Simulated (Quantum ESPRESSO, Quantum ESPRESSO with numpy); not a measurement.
# SrO: polar coupling, polarons and model mobilities

Aim: how strongly do carriers in SrO couple to the lattice, and what mobility can be expected?

Calculated with Quantum ESPRESSO 7.5; DFT PBE, scalar-relativistic, plane waves, PseudoDojo norm-conserving pseudopotentials, table sr-pbe-0.4.1-standard.

Most raw output is cut from this account.

The database entry behind the starting cell differs from later determinations by our own check (about 0.5 % short), so it need not match the best structure at ambient conditions.

### Step 1. The starting structure

Symmetry: Fm-3m, No. 225, cubic system. Conventional cell: a = 5.133 Å, b = 5.133 Å, c = 5.133 Å, α = 90.00°, β = 90.00°, γ = 90.00°. Sr has 6 O at 2.57 Å nearest. Nearest to O lie 6 Sr at 2.57 Å. Farther neighbours and most contacts between anions are not listed.

### Step 2. Ground state

The self-consistent density of the unstrained cell, on which its band runs build.

scf.in

```
&CONTROL
  calculation = 'scf'
  prefix      = 'x'
  outdir      = './tmp'
  pseudo_dir  = './pseudo'
  tprnfor     = .true.
  tstress     = .true.
/
&SYSTEM
  ibrav       = 0
  nat         = 2
  ntyp        = 2
  ecutwfc     = 84.0
  occupations = 'fixed'
  nbnd        = 10
/
&ELECTRONS
  conv_thr         = 1.0d-12
  mixing_beta      = 0.7
  electron_maxstep = 100
/
ATOMIC_SPECIES
 Sr     87.6200  Sr.upf
 O      15.9990  O.upf
CELL_PARAMETERS angstrom
     0.000000000    2.566300000    2.566300000
     2.566300000    0.000000000    2.566300000
     2.566300000    2.566300000    0.000000000
ATOMIC_POSITIONS crystal
 Sr     0.500000000   0.500000000   0.500000000
 O      0.000000000   0.000000000   0.000000000
K_POINTS automatic
 8 8 8 0 0 0
```

Started as:

```sh
$ OMP_NUM_THREADS=1 mpirun -n 4 pw.x -nk 4 -in scf.in > scf.out
```

Run time: 4.8 s. Hardware: 4 MPI ranks of Intel Xeon 6975P-C (Granite Rapids), shared host; peak memory 0.08 GiB; 18 s of CPU time.

This step gave:

* free energy: -1384.8233 eV
* energy per atom: -692.4116 eV
* volume per atom: 16.90 Å³
* pressure: 3.098 GPa
* gap on the ground-state mesh: 3.320 eV

At this level the gap is 3.32 eV on the k-mesh of the self-consistent run, which can miss the band edges.

### Step 3. Curvature at the band edges

Central differences along 13 directions give the curvature at each extremum. Two step lengths are used, which the caption names.

bands.in

```
&CONTROL
  verbosity = 'high'
  calculation = 'bands'
  prefix      = 'x'
  outdir      = './tmp'
  pseudo_dir  = './pseudo'
/
&SYSTEM
  nbnd = 16
  ibrav       = 0
  nat         = 2
  ntyp        = 2
  ecutwfc     = 84.0
  occupations = 'fixed'
/
&ELECTRONS
  diago_full_acc = .true.
  diago_thr_init = 1.0d-9
  conv_thr         = 1.0d-12
  mixing_beta      = 0.7
  electron_maxstep = 100
/
ATOMIC_SPECIES
 Sr     87.6200  Sr.upf
 O      15.9990  O.upf
CELL_PARAMETERS angstrom
     0.000000000    2.566300000    2.566300000
     2.566300000    0.000000000    2.566300000
     2.566300000    2.566300000    0.000000000
ATOMIC_POSITIONS crystal
 Sr     0.500000000   0.500000000   0.500000000
 O      0.000000000   0.000000000   0.000000000
K_POINTS crystal
 212
   0.000000000 -0.500000000 -0.500000000 1
   0.000000000 -0.483662427 -0.483662427 1
   0.016337573 -0.500000000 -0.483662427 1
   0.016337573 -0.483662427 -0.500000000 1
   0.011552409 -0.488447591 -0.476895182 1
  -0.011552409 -0.488447591 -0.500000000 1
   0.011552409 -0.476895182 -0.488447591 1
  -0.011552409 -0.500000000 -0.488447591 1
      [... 204 more points cut here ...]
```

Started as:

```sh
$ OMP_NUM_THREADS=1 mpirun -n 4 pw.x -nk 4 -in bands.in > bands.out
```

Elapsed: 16 s, on 4 MPI ranks; peak memory 0.08 GiB; 62 s of CPU time.

This step gave:

| Quantity | Value |
| --- | --- |
| gap | 3.320 eV |
| least direct gap at the extrema | 3.394 eV |

Principal masses from central differences at 0.008 and 0.03 1/Å; none where several bands meet, where no mass tensor could be fitted or where the gap at the point is too small for a parabola; 0.04 and 0.08 1/Å away from Γ, extrapolated to zero step, since the plane-wave count jumps with k. Band extrema:

| band | point | k1 | k2 | k3 | valleys in the zone | degeneracy | E - E_VBM (eV) | direct gap there (eV) | m1 (m_e) | m2 (m_e) | m3 (m_e) | DOS mass of one valley (m_e) | conductivity mass (m_e) | non-parabolicity (1/eV) |
| --- | --- | --- | --- | --- | --- | --- | --- | --- | --- | --- | --- | --- | --- | --- |
| conduction | X | 0 | 0.5 | 0.5 | 3 | 1 | 3.32 | 3.394 | 0.398 | 0.398 | 1.22 | 0.578 | 0.514 | - |
| conduction | Γ | 0 | 0 | 0 | 1 | 1 | 4.059 | 4.059 | 0.341 | 0.341 | 0.341 | 0.341 | 0.341 | - |
| valence | Γ | 0 | 0 | 0 | 1 | 3 | 0 | 4.059 | - | - | - | - | - | - |
| valence | X | 0 | 0.5 | 0.5 | 3 | 2 | -0.0744 | 3.394 | - | - | - | - | - | - |

The refined gap is 3.320 eV, within a few meV of the value on the ground-state mesh. The valence top is threefold here, which spin–orbit coupling would split.

### Step 4. Deformation potentials

Levels of different cells share no zero. Differences between bands need none; single edges are taken against the potential at the nuclei and a deep semicore band.

This step: DFT PBE, scalar-relativistic, plane waves, PseudoDojo norm-conserving pseudopotentials, table sr-pbe-0.4.1-standard (Quantum ESPRESSO with numpy post-processing).

This step gave:

| Quantity | Value |
| --- | --- |
| bulk modulus | 98.8 GPa |
| conduction volume potential | 4.664 eV, from the deepest semicore band |
| valence volume potential | 4.182 eV, from the deepest semicore band |
| C11 | 191.3 GPa |
| C12 | 52.4 GPa |
| C44 | 54.4 GPa |
| shear deformation potential b | -1.194 eV (Bir-Pikus, valence band at Γ) |
| shear deformation potential d | -1.241 eV (Bir-Pikus, valence band at Γ) |
| Ξu of the X valleys | 3.636 eV, Herring-Vogt Xi_u of that conduction valley |
| effective acoustic potentials | 5.31, 4.9 eV, electrons and holes, as the scattering model takes them: the volume part, with a shear part where a uniaxial potential or b and d were obtained; below cubic symmetry the r.m.s. over the strain directions that were run, each counted once |
| volume deformation potential of the gap | 0.482 eV, dE_gap/dlnV |
| pressure coefficient of the gap | -4.9 meV/GPa |

Central differences at +-0.01; hydro per unit volume strain; trig: xy = yz = xz; mean over a degenerate set; potential at the nuclei: smooth potential under a Gaussian of 0.2 Å, mean over atoms; neither reference gives absolute potentials. Deformation, by row:

| strain | band | point | kx (Å⁻¹) | ky (Å⁻¹) | kz (Å⁻¹) | dE/d(strain), from the electrostatic potential at the nuclei (eV) | the same from the deepest semicore band (eV) | lowest branch less the mean (eV) | highest branch less the mean (eV) |
| --- | --- | --- | --- | --- | --- | --- | --- | --- | --- |
| hydro | conduction | X | -1.224 | 0 | 0 | 3.575 | 4.664 | - | - |
| hydro | valence | Γ | 0 | 0 | 0 | 3.093 | 4.182 | 0 | 0 |
| zz | conduction | X | -1.224 | 0 | 0 | 2.361 | 3.449 | - | - |
| zz | conduction | X | 0 | 0 | -1.224 | 5.997 | 7.085 | - | - |
| zz | valence | Γ | 0 | 0 | 0 | 3.093 | 4.181 | -2.388 | 1.194 |
| trig | conduction | X | -1.224 | 0 | 0 | -0.034 | -0.03 | - | - |
| trig | valence | Γ | 0 | 0 | 0 | 0.009 | 0.014 | -4.298 | 2.149 |

One per cent more volume, by uniform scaling, moves the gap of 3.32 eV by +5 meV.

### Step 5. Zone-centre phonons and dielectric response

Polar scattering is set by the two dielectric constants and the longitudinal optical modes, which linear response at the zone centre gives.

This step: DFT PBE, scalar-relativistic, plane waves, PseudoDojo norm-conserving pseudopotentials, table sr-pbe-0.4.1-standard (Quantum ESPRESSO 7.5).

ph.in

```
phonons
&INPUTPH
  prefix = 'x'
  outdir = './tmp'
  fildyn = 'g.dyn'
  tr2_ph = 1.0d-16
  epsil  = .true.
/
0.000000000 0.000000000 0.000000000
```

scf.in is that of step 2.

Started as:

```sh
$ OMP_NUM_THREADS=1 mpirun -n 4 ph.x -nk 4 -in ph.in > ph.out
```

It took 59 s on 4 MPI ranks; peak memory 0.4 GiB; 3.9 min of CPU time.

This step gave:

```
Γ frequencies : 6.31, 6.31, 6.31, 210.5, 210.5, 210.5 cm⁻¹ (negative: imaginary), no sum rule, no LO-TO term
Γ symmetry    : T_1u G_15 G_4- I, T_1u G_15 G_4- I, T_1u G_15 G_4- I, T_1u G_15 G_4- I, T_1u G_15 G_4- I, T_1u G_15 G_4- I
```

ε∞:

```
3.78 0.00 0.00
0.00 3.78 0.00
0.00 0.00 3.78
```

Born charge (rows field, columns displacement), before the sum rule (e), principal values of the symmetric part by kind of site:

| atom | atoms with these values | low | middle | high | mean |
| --- | --- | --- | --- | --- | --- |
| Sr1 | 1 | 2.46 | 2.46 | 2.46 | 2.46 |
| O2 | 1 | -2.46 | -2.46 | -2.46 | -2.46 |

In full for Sr1:

```
2.46 0.00 0.00
0.00 2.46 0.00
0.00 0.00 2.46
```

Normalised displacements of the dynamical-matrix file; no sum rule. The modes at Γ (shares of kinetic energy by element, %):

| mode | frequency (cm⁻¹) | symmetry | Sr % | O % |
| --- | --- | --- | --- | --- |
| 1 | 6.3 | T_1u G_15 G_4- I | 85 | 15 |
| 2 | 6.3 | T_1u G_15 G_4- I | 85 | 15 |
| 3 | 6.3 | T_1u G_15 G_4- I | 85 | 15 |
| 4 | 210.5 | T_1u G_15 G_4- I | 15 | 85 |
| 5 | 210.5 | T_1u G_15 G_4- I | 15 | 85 |
| 6 | 210.5 | T_1u G_15 G_4- I | 15 | 85 |

Displacements in mode 6 (210.5 cm⁻¹), the largest set to 1:
```
Sr1  0.18 -0.12 -0.16
O2  -1.00  0.68  0.87
```

The ε∞ is isotropic, 3.78. Mean Born charge (rows field, columns displacement), before the sum rule: Sr1 2.46, O2 -2.46 e.

### Step 6. dynmat.x

The dynamical matrix is diagonalised with the sum rule, and the modes' dipoles give the ionic part of the static constant.

dynmat.in

```
&INPUT
  fildyn = 'g.dyn'
  asr    = 'simple'
  fileig = 'dynmat.eig'
  lperm  = .true.
/
```

Started as:

```sh
$ dynmat.x -in dynmat.in > dynmat.out
```

Run time: 0.61 s. Hardware: 1 thread; peak memory 0.4 GiB.

Numbers from this step:

| Quantity | Value |
| --- | --- |
| frequencies | 0, 0, 0, 210.1, 210.1, 210.1 cm⁻¹ |

Unit eigenvectors of the mass-weighted matrix after the sum rule; no LO-TO term. The modes at Γ (shares of kinetic energy by element, %):

| mode | frequency (cm⁻¹) | symmetry | Sr % | O % |
| --- | --- | --- | --- | --- |
| 1 | 0.0 | T_1u G_15 G_4- I | 85 | 15 |
| 2 | 0.0 | T_1u G_15 G_4- I | 85 | 15 |
| 3 | 0.0 | T_1u G_15 G_4- I | 85 | 15 |
| 4 | 210.1 | T_1u G_15 G_4- I | 15 | 85 |
| 5 | 210.1 | T_1u G_15 G_4- I | 15 | 85 |
| 6 | 210.1 | T_1u G_15 G_4- I | 15 | 85 |

Each mode apart, no LO-TO term. Infrared lines, with heights relative to the strongest:

| position (cm⁻¹) | lines merged | label | IR intensity, relative |
| --- | --- | --- | --- |
| 210 | 3 | T_1u G_15 G_4- I | 100 |

ε₀ (ions relaxed, fixed cell):

```
18.49  0.00  0.00
 0.00 18.49  0.00
 0.00  0.00 18.49
```

The highest mode in this list at Γ, 210.1 cm⁻¹, is mostly motion of O (85 % of the kinetic energy). The infrared spectrum is led by the line at 210 cm⁻¹ (T_1u G_15 G_4- I).

### Step 7. Zone-centre modes with the field of longitudinal waves

dynmat.in

```
&INPUT
  fildyn = 'g.dyn'
  asr    = 'simple'
  fileig = 'dynmat.eig'
  q(1)   = 1.0
  q(2)   = 0.0
  q(3)   = 0.0
/
```

Started as:

```sh
$ dynmat.x -in dynmat.in > dynmat.out
```

Wall time 0.61 s (1 thread); peak memory 0.4 GiB.

This step gave:

```
frequencies : 0, 0, 0, 210.1, 210.1, 464.4 cm⁻¹
```

### Step 8. Polaron and mobility models

The masses and dielectric data now enter closed formulas: Feynman's polaron for polar coupling, and, with the potentials and the stiffness, relaxation times for acoustic, polar and impurity scattering.

This step: DFT PBE, scalar-relativistic, plane waves, PseudoDojo norm-conserving pseudopotentials, table sr-pbe-0.4.1-standard (Quantum ESPRESSO with numpy post-processing).

This step gave:

```
electron hydrogenic level : 20.5 meV, effective-mass donor or acceptor, conductivity mass and static constant
electron bohr radius      : 19 Å
hole hydrogenic level     : 53.1 meV, effective-mass donor or acceptor, conductivity mass and static constant
hole bohr radius          : 7.34 Å
Wannier exciton binding   : 352, 14.8 meV, with eps_inf and with eps_static
```

Parabolic valleys; elastic rates added, polar scattering with in-scattering (Rode's ladder). Electrons at 300 K, model:

| n = N_ionised (cm^-3) | mobility (cm²/Vs) | \|S\| (uV/K) | conductivity (S/cm) | power factor (uW/cm K²) |
| --- | --- | --- | --- | --- |
| 1.00e15 | 60.8 | 1060 | 0.00974 | 0.0109 |
| 1.00e16 | 60.6 | 861 | 0.0971 | 0.0721 |
| 1.00e17 | 59.7 | 664 | 0.956 | 0.421 |
| 1.00e18 | 55.3 | 468 | 8.87 | 1.95 |
| 1.00e19 | 45.4 | 277 | 72.8 | 5.57 |
| 1.00e20 | 32.2 | 115 | 517 | 6.78 |

Isotropic Froehlich model, one effective LO mode; binding, v, w, mass and radius near 0 K, while the mobility takes v and w at 300 K. Polarons, by row:

| carrier | Froehlich alpha | alpha hw (meV) | Feynman binding energy (meV) | v | w | model mass v²/w² (band masses) | radius (Å) | Hellwarth mobility at 300 K (cm²/Vs) |
| --- | --- | --- | --- | --- | --- | --- | --- | --- |
| electron | 2.46 | 141 | 147 | 3.28 | 2.6 | 1.59 | 16.8 | 19.9 |
| hole | 4.83 | 278 | 303 | 3.95 | 2.12 | 3.47 | 5.62 | 1.95 |

300 K, model. Table of mobility, electron, mobility by carriers:

| carriers (cm^-3) | mobility, electron, mobility (cm²/Vs) |
| --- | --- |
| 1.0e15 | 60.8 |
| 1.0e16 | 60.6 |
| 1.0e17 | 59.7 |
| 1.0e18 | 55.3 |
| 1.0e19 | 45.4 |
| 1.0e20 | 32.2 |

Models at n = N_ionised = 1e16 cm^-3; no intervalley or optical deformation scattering. The electron mobility by temperature; values in cm²/Vs:

| temperature (K) | Hellwarth polaron | acoustic | polar optical | impurity | total |
| --- | --- | --- | --- | --- | --- |
| 100 | 747 | 8950 | 7460 | 26200 | 2960 |
| 150 | 113 | 4870 | 776 | 42700 | 628 |
| 200 | 46.4 | 3160 | 233 | 60800 | 211 |
| 300 | 19.9 | 1720 | 63.4 | 1.0e5 | 60.6 |
| 400 | 13.4 | 1120 | 32.2 | 1.5e5 | 31.1 |
| 500 | 10.6 | 800 | 21.6 | 1.9e5 | 20.9 |
| 700 | 8.18 | 483 | 14 | 3.0e5 | 13.5 |

Models at n = N_ionised = 1e16 cm^-3; no intervalley or optical deformation scattering. Hole mobility, Hellwarth polaron against temperature:

| temperature (K) | hole mobility, Hellwarth polaron (cm²/Vs) |
| --- | --- |
| 100 | 76 |
| 150 | 11.6 |
| 200 | 4.65 |
| 300 | 1.95 |
| 400 | 1.33 |
| 500 | 1.1 |
| 700 | 0.916 |

Formulas: α = (e²/4πε₀ħ)(1/ε∞ − 1/ε₀)√(m/2ħω) with the density-of-states mass of one valley; Feynman's variational v and w at temperature (Ōsaka), with Hellwarth's mobility on the conductivity mass; acoustic rate ∝ D² kT g(E)/C; Brooks–Herring impurities; elastic rates added at each energy, and the polar term solved with its in-scattering on Rode's ladder of energies E ± ħω; hydrogenic level 13.6 eV · m/ε₀² on the conductivity mass.

The models took:

| Quantity | Value |
| --- | --- |
| masses from | DFT PBE, scalar-relativistic, plane waves, PseudoDojo norm-conserving pseudopotentials, table sr-pbe-0.4.1-standard  |
| coupling from | DFT PBE, scalar-relativistic, plane waves, PseudoDojo norm-conserving pseudopotentials, table sr-pbe-0.4.1-standard  |
| ε∞ | 3.784  |
| ε static | 18.49  |
| LO energy | 57.57 meV, effective (Hellwarth-Biaggio B) |
| longitudinal modulus | 179.3 GPa |
| potential reference | deepest semicore band  |
| electron DOS mass | 0.578 m_e, one valley and band |
| electron conductivity mass | 0.514 m_e |
| electron valleys or bands | 3  |
| electron deformation potential | 5.31 eV (0.5 at least) |
| hole DOS mass | 2.24 m_e, one valley and band |
| hole conductivity mass | 1.33 m_e |
| hole valleys or bands | 3  |

### Step 9. What came out

| Quantity | Value |
| --- | --- |
| electron polaron | α = 2.46, binding 147 meV, Hellwarth mobility (polar modes) 19.9 cm²/Vs at 300 K |
| hole polaron | α = 4.83, binding 303 meV, Hellwarth mobility (polar modes) 1.95 cm²/Vs at 300 K |
| electron mobility, model, 300 K, 1e17 cm⁻³ | 59.7 cm²/Vs |
| electron hydrogenic level | 20.5 meV, effective-mass donor or acceptor, conductivity mass and static constant |
| electron bohr radius | 19 Å |
| hole hydrogenic level | 53.1 meV, effective-mass donor or acceptor, conductivity mass and static constant |
| hole bohr radius | 7.34 Å |
| Wannier exciton binding | 352, 14.8 meV, with eps_inf and with eps_static |

**Reading.** Both carriers couple with intermediate strength, and form large polarons of raised mass. No relaxation-time mobility is given for the hole: its polar coupling is too strong for a scattering picture. The continuum model cannot tell whether a carrier traps itself on a few atoms, as holes do in many halides and oxides. Two models stand side by side: the polaron model dresses the carrier and counts polar modes alone, while the relaxation-time model keeps the bare mass and adds acoustic and impurity scattering, so their mobilities need not agree. Hellwarth's formula also reads low where kT is well under the phonon energy, by about 3kT/2ħω. For electrons at 300 K and 1e16 cm⁻³ the polar optical scattering limits the model's mobility. These are closed-form models on parabolic, isotropic bands, good for trends. They leave out intervalley, optical deformation and piezoelectric scattering, so where polar coupling is weak the mobilities can be several times too high, for holes up to ten times. Semilocal functionals usually give gaps that are too small, and light masses that are too light along with them. Spin–orbit coupling is left out, which can shift and split bands of the heavier elements.

[Launcher and loader lines and one remark on files are left out of these logs.]

[Logs are printed without paths, hosts, clocks, repeated set-up lines and the standing remarks that a program may print on its own settings, such as how far it seeks lower states.]

[Hosts, paths, dates, database ids (printed as entryN), source tags and the programs' standing remarks are cut or masked in the printed files.]
